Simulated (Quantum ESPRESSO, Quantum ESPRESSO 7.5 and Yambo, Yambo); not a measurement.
**PbSe (Clausthalite): one start, several treatments of the self-energy**

How much does the gap of PbSe (Clausthalite) depend on the approximation to the self-energy?

Main program and level: Quantum ESPRESSO 7.5 and Yambo 5.3.0; PBE and many-body steps on it, plane waves.

## 1. Starting point

Symmetry: Fm-3m, No. 225, cubic system. Conventional cell: a = 6.121 Å, b = 6.121 Å, c = 6.121 Å, α = 90.00°, β = 90.00°, γ = 90.00°. Nearest to Pb lie 6 Se at 3.06 Å. Se has 6 Pb at 3.06 Å nearest. Farther neighbours and most contacts between anions are not listed.

The cell and positions come from the Crystallography Open Database and are kept as given unless a step says otherwise. Spin-orbit coupling is left out unless a step names it.

## 2. Empty states on the mesh, 4×4×4 mesh, 383 bands

This step: Quantum ESPRESSO 7.5; DFT, PBE, plane waves, norm-conserving pseudopotentials.

The sums over transitions need many empty states on a uniform mesh; this step solves for them.

pw.in reads:

```
&control
  calculation = 'nscf'
  prefix = 'x'
  outdir = 'o'
  pseudo_dir = 'pseudo'
/
&system
  ibrav = 0
  nat = 2
  ntyp = 2
  ecutwfc = 78.0
  nbnd = 383
  force_symmorphic = .true.
/
&electrons
  conv_thr = 1e-9
  electron_maxstep = 80
  diago_full_acc = .true.
  diago_thr_init = 5e-6
/
ATOMIC_SPECIES
  Pb 207.2 Pb.upf
  Se 78.971 Se.upf
CELL_PARAMETERS angstrom
  -0.0000000000 3.0606500000 3.0606500000
  3.0606500000 -0.0000000000 3.0606500000
  3.0606500000 3.0606500000 -0.0000000000
ATOMIC_POSITIONS crystal
  Pb 0.0000000000 0.0000000000 0.0000000000
  Se 0.5000000000 0.5000000000 0.5000000000
K_POINTS automatic
  4 4 4 0 0 0
```

Run with:

```sh
$ OMP_NUM_THREADS=1 mpirun -n 4 pw.x -nk 4 -in pw.in > pw.out
```

Log:

```text
Program PWSCF v.7.5 starts

     This program is part of the open-source Quantum ESPRESSO suite
     for quantum simulation of materials; please cite
         "P. Giannozzi et al., J. Phys.:Condens. Matter 21 395502 (2009);
         "P. Giannozzi et al., J. Phys.:Condens. Matter 29 465901 (2017);
         "P. Giannozzi et al., J. Chem. Phys. 152 154105 (2020);
     in publications or presentations arising from this work. More details at

     Atomic positions and unit cell read from directory:
     o/x.save/

     Message from routine setup:
[...]
59.4865  59.7300  60.4103  60.4103  63.1718  63.9199  63.9199  64.0063
     [... 36 further rows ...]
   192.9141 192.9141 193.7723 193.7723 194.6135 194.6135 194.8289 194.8289
   195.0835 195.6265 196.1676 197.3130 199.3699 199.3699 199.9731

          k = 0.3536 0.0000 0.0000 (  4552 PWs)   bands (ev):

     [... further k-points ...]

     highest occupied, lowest unoccupied level (ev):     9.4902    9.7875

     XML data file, pseudopotentials, collected wavefunctions

=------------------------------------------------------------------------------=
   JOB DONE.
=------------------------------------------------------------------------------=
```

Run time: 50 s. Hardware: 4 MPI ranks of Arm Neoverse V1, shared host; peak memory 0.84 GiB.

Numbers from this step:

| Quantity | Value |
| --- | --- |
| gap | 0.2974 eV |
| k of the valence top | 0, 0, -0.5 |
| k of the conduction bottom | 0, 0, -0.5 |
| least direct gap | 0.2974 eV |
| k points computed | 8 |
| lowest point of the top converged band, above the valence top | 188.8940 eV |

On this mesh the gap is 0.297 eV.

The density comes from a self-consistent run that is not shown.

## 3. Conversion and set-up

This step: Yambo 5.3.0; conversion and set-up on PBE, plane waves, norm-conserving pseudopotentials.

The states are converted to the many-body program's format and the q mesh is built.

Run with:

```sh
$ (cd o/x.save; p2y > p2y.log; mv SAVE ../..); yambo > setup.log
```

Log:

```text
 Yambo, version 5.3.0

 [02] CORE Variables Setup
 =========================

  [02.01] Unit cells
  ==================

  Cell kind             :  FCC
  Atoms in the cell     :  Pb  Se
  number of Pb atoms    :  1
  number of Se atoms    :  1

  List of atomic masses
  Mass of Pb    :  207.2000
  Mass of Se    :  78.97100

  List of atomic coordinates    : [cc]
  Pb1       :  0.000000  0.000000  0.000000  order 1
  Se1       :  5.783790  5.783790  5.783790  order 2

  Alat factors          :  5.783790  5.783790  5.783790 [a.u.]
  Direct lattice volume :  386.9614 [a.u.]
[...]
==========================================

 IBZ Q-points                                      :   8
 BZ  Q-points                                      :   64

 K/Q-points units:
 rlu = crystal or reduced units; cc = cartesian coordinates; iku = interal k-units

 Q [1]          [rlu]:  0.000000  0.000000  0.000000
 Q [2]          [rlu]: -0.51579E-17 -0.51579E-17  0.25000
 Q [3]          [rlu]:  0.10316E-16  0.10316E-16 -0.50000
[...]
Q [7]          [rlu]: -0.18607E-16 -0.50000     -0.50000
 Q [8]          [rlu]:  0.250000 -0.500000 -0.250000

  [03.01] X indexes
  =================

   [03.01.01] Sigma indexes
   ========================

 [06] Game Over & Game summary
```

## 4. G0W0, Godby-Needs plasmon pole

Now the one-shot GW correction: screening in the RPA, then the self-energy of the levels asked for.

This step: G0W0 on PBE, plane waves, norm-conserving pseudopotentials.

gw2.in reads:

```
HF_and_locXC
gw0
dyson
ppa
em1d
rim_cut
RandQpts= 1000000
RandGvec= 1 RL
EXXRLvcs= 78 Ry
VXCRLvcs= 312 Ry
Chimod= "HARTREE"
% BndsRnXp
 1 | 165 |
%
NGsBlkXp= 10.5 Ry
% LongDrXp
 1 | 1 | 1 |
%
% GbndRnge
 1 | 165 |
%
DysSolver= "n"
ExtendOut
PPAPntXp= 27.21138 eV
% QPkrange
 3 | 3 | 14 | 17 |
 1 | 1 | 14 | 17 |
%
```

Run with:

```sh
$ OMP_NUM_THREADS=1 mpirun -n 4 yambo -F gw2.in -J gw2 -C gw2 > gw2.log
```

Log:

```text
 Yambo, version 5.3.0

 [02] CORE Variables Setup
 =========================

  [... cell, symmetries and grids as in the set-up ...]

  [02.05] Energies & Occupations
  ==============================

  [X] === General ===
  [X] Electronic Temperature                        :  0.000000  0.000000 [eV K]
  [X] Bosonic    Temperature                        :  0.000000  0.000000 [eV K]
  [X] Finite Temperature mode                       : no
  [X] El. density                                   :  0.52318E+24 [cm-3]
  [X] Fermi Level                                   :  9.490181 [eV]

  [X] === Gaps and Widths ===
  [X] Conduction Band Min                           :  0.297358 [eV]
  [X] Valence Band Max                              :  0.000000 [eV]
  [X] Filled Bands                                  :  15
  [X] Empty Bands                                   :    16   383
  [X] Direct Gap                                    :  0.297358 [eV]
  [X] Direct Gap localized at k                     :  3
  [X] Indirect Gap                                  :  0.297358 [eV]
  [X] Indirect Gap between kpts                     :  3  3
  [X] Last valence band width                       :  3.228433 [eV]
  [X] 1st conduction band width                     :  4.417936 [eV]

 [03] Transferred momenta grid and indexing
 ==========================================

 IBZ Q-points                                      :   8
 BZ  Q-points                                      :   64

 K/Q-points units:
 rlu = crystal or reduced units; cc = cartesian coordinates; iku = interal k-units

 Q [1]          [rlu]:  0.000000  0.000000  0.000000
 Q [2]          [rlu]: -0.51579E-17 -0.51579E-17  0.25000
 Q [3]          [rlu]:  0.10316E-16  0.10316E-16 -0.50000
 Q [4]          [rlu]:  0.93036E-17  0.25000      0.25000
 Q [5]          [rlu]:  0.22598E-16  0.25000      0.50000
 Q [6]          [rlu]:  0.10316E-16  0.25000     -0.25000
 Q [7]          [rlu]: -0.18607E-16 -0.50000     -0.50000
 Q [8]          [rlu]:  0.250000 -0.500000 -0.250000

 [04] Coloumb potential Random Integration (RIM)
 ===============================================

  [04.01] RIM initialization
  ==========================

  * Diagonal components only detected *

  8 x (sBL volume)        :  0.080128 [a.u.]
  sBZ random points       :  1000000
  Points outside the sBZ  :   7987327
  RL volume               :  0.641021 [a.u.]
  Integrated volume       :  0.642038 [a.u.]

  [04.02] RIM integrals
  =====================

  Gamma point sphere radius             :  0.078201 [a.u.]
  Points outside the sphere             :   799513
  [Int_sBZ(q=0) 1/q^2]*(Vol_sBZ)^(-1/3) =:  7.764325
                                 should be <:  7.795600

  Summary of Coulomb integrals for non-metallic bands |Q|[au] RIM/Bare

  Q [1] 0.100000E-4 0.995988 * Q [2] 0.235200 1.066323
  Q [4] 0.271586 1.065367 * Q [6] 0.384081 1.027419
  Q [5] 0.450374 1.020609 * Q [3] 0.470401 1.018019
  Q [7] 0.543172 1.014680 * Q [8] 0.607285 1.011727

 [WARNING] [Xp] User bands 1-165 break level degeneracy

 [05] Dipoles
 ============

  [05.01] Setup: observables and procedures
  =========================================

 [06] Dynamic Dielectric Matrix (PPA)
 ====================================

 [WR./gw2//ndb.pp]---------------------------------------------------------------
  Brillouin Zone Q/K grids (IBZ/BZ)                :    8   64    8   64
  RL vectors                                       :   5577 [WF]
  Coulomb cutoff potential                         : none
  Electronic Temperature                           :  0.000000 [K]
  Bosonic    Temperature                           :  0.000000 [K]
  PPA    diel. fun.  energies                      : Perdew, Burke & Ernzerhof(X)+Perdew, Burke & Ernzerhof(C)
  wavefunctions                                    : Perdew, Burke & Ernzerhof(X)+Perdew, Burke & Ernzerhof(C)
  Global Gauge                                     : length
  X matrix size                                    :  229
  X band range                                     :    1  165
  X e/h energy range                               : -1.000000 -1.000000 [eV]
  X Time ordering                                  : R
  X Hxc Kernel                                     : HARTREE
  X Drude frequency                                :  0.000000  0.000000
  X poles                                          :  100.0000 [o/o]
  RL vectors in the sum                            :   5577
  [r,Vnl] included                                 : yes
  Field direction                                  :  0.577350E-5  0.577350E-5  0.577350E-5
  BZ energy Double Grid                            : no
  BZ energy DbGd points                            : 0
  BZ Q point size factor                           : -1.000000
  X Optical Averaged directions                    : none

 [07] Local Exchange-Correlation + Non-Local Fock
 ================================================

 [VXC] Plane waves :   35845
 [EXS] Plane waves :   4621

 QP @ state[ 1 ] K range:  1  1
 QP @ state[ 1 ] b range:  14  17
 QP @ state[ 2 ] K range:  3  3
 QP @ state[ 2 ] b range:  14  17

 [xc] Functional : Perdew, Burke & Ernzerhof(X)+Perdew, Burke & Ernzerhof(C)
 [xc] LIBXC used to calculate xc functional
  PP Number of Atomic Species                      :  2
  NLCC RL compoments                               :   35845
  PP Number of Atomic Species                      :  2
  NLCC RL compoments                               :   35845

 [xc] E_xc :  -19.08799 [Ha]
      E_xc :  -38.17599 [Ry]

  Local XC kind (lXC) : Perdew, Burke & Ernzerhof(X)+Perdew, Burke & Ernzerhof(C)
  Non-Local XC kind (nlXC) : Hartree-Fock

  Corrections @ K [1] :  [eV]
 <14|nlXC|14> = -16.43774 -0.37849E-18 <14|lXC|14> = -12.86988  0.23602E-16
 <15|nlXC|15> = -16.43782 -0.13833E-16 <15|lXC|15> = -12.86988 -0.18074E-22
 <16|nlXC|16> = -7.696188  0.14896E-17 <16|lXC|16> = -11.27096  0.14141E-22
 <17|nlXC|17> = -7.696511  0.22392E-18 <17|lXC|17> = -11.27096 -0.50010E-22

  Corrections @ K [3] :  [eV]
 <14|nlXC|14> = -16.47740  0.62012E-17 <14|lXC|14> = -13.26468 -0.28323E-15
 <15|nlXC|15> = -15.67750 -0.85438E-17 <15|lXC|15> = -13.74334  0.14659E-15
 <16|nlXC|16> = -7.482055 -0.13689E-17 <16|lXC|16> = -9.980298 -0.14161E-15
 <17|nlXC|17> = -7.550706 -0.30061E-17 <17|lXC|17> = -10.23808 -0.11801E-15

 [08] Dyson equation: Newton solver
 ==================================

  [08.01] G0W0 (W PPA)
  ====================

  [  GW  ] Bands range     :    1  165
  [GW/PPA] G damping       :  0.100000 [eV]

  QP @ state[ 1 ] K range:  1  1
  QP @ state[ 1 ] b range:  14  17
  QP @ state[ 2 ] K range:  3  3
  QP @ state[ 2 ] b range:  14  17

   Sc/G bands                                       :    1  165
   Sc/G damping                                     :  0.100000 ev
   Sc bands terminator                              : no
   Sx RL components                                 :   4621

   QP @ state[ 1 ] K range                          :  1  1
   QP @ state[ 1 ] b range                          :  14  17
   QP @ state[ 2 ] K range                          :  3  3
   QP @ state[ 2 ] b range                          :  14  17
   GF energies kind                                 : Perdew, Burke & Ernzerhof(X)+Perdew, Burke & Ernzerhof(C)
   GF WF`s kind                                     : Perdew, Burke & Ernzerhof(X)+Perdew, Burke & Ernzerhof(C)
   Xs energies kind                                 : Perdew, Burke & Ernzerhof(X)+Perdew, Burke & Ernzerhof(C)
   Xs WF`s kind                                     : Perdew, Burke & Ernzerhof(X)+Perdew, Burke & Ernzerhof(C)

 [11] Game Over & Game summary
```

This step gave:

| Property | Result |
| --- | --- |
| G0W0 gap on the points computed | 0.7300 eV |
| starting gap on the mesh | 0.2974 eV |
| k of the valence top | 0, 0, -0.5 |
| k of the conduction bottom | 0, 0, -0.5 |
| least direct G0W0 gap on the computed points | 0.7300 eV |
| Z at the valence top | 0.7943 |
| Z at the conduction bottom | 0.8087 |

The gap on the mesh goes from 0.30 eV to 0.73 eV, a correction of +0.43 eV.

(Continued in part 2 of 2.)

[Paths, hosts, dates, memory and timing lines, banners, echoed tables and standing remarks are left out of the program output.]

[Logs are printed without paths, hosts, clocks, repeated set-up lines and the standing remarks that a program may print on its own settings, such as how far it seeks lower states.]

[Runs of the session that timed out or met a known fault of the program may be left out.]

[Hosts, paths, dates, database ids (printed as entryN), source tags and the programs' standing remarks are cut or masked in the printed files.]
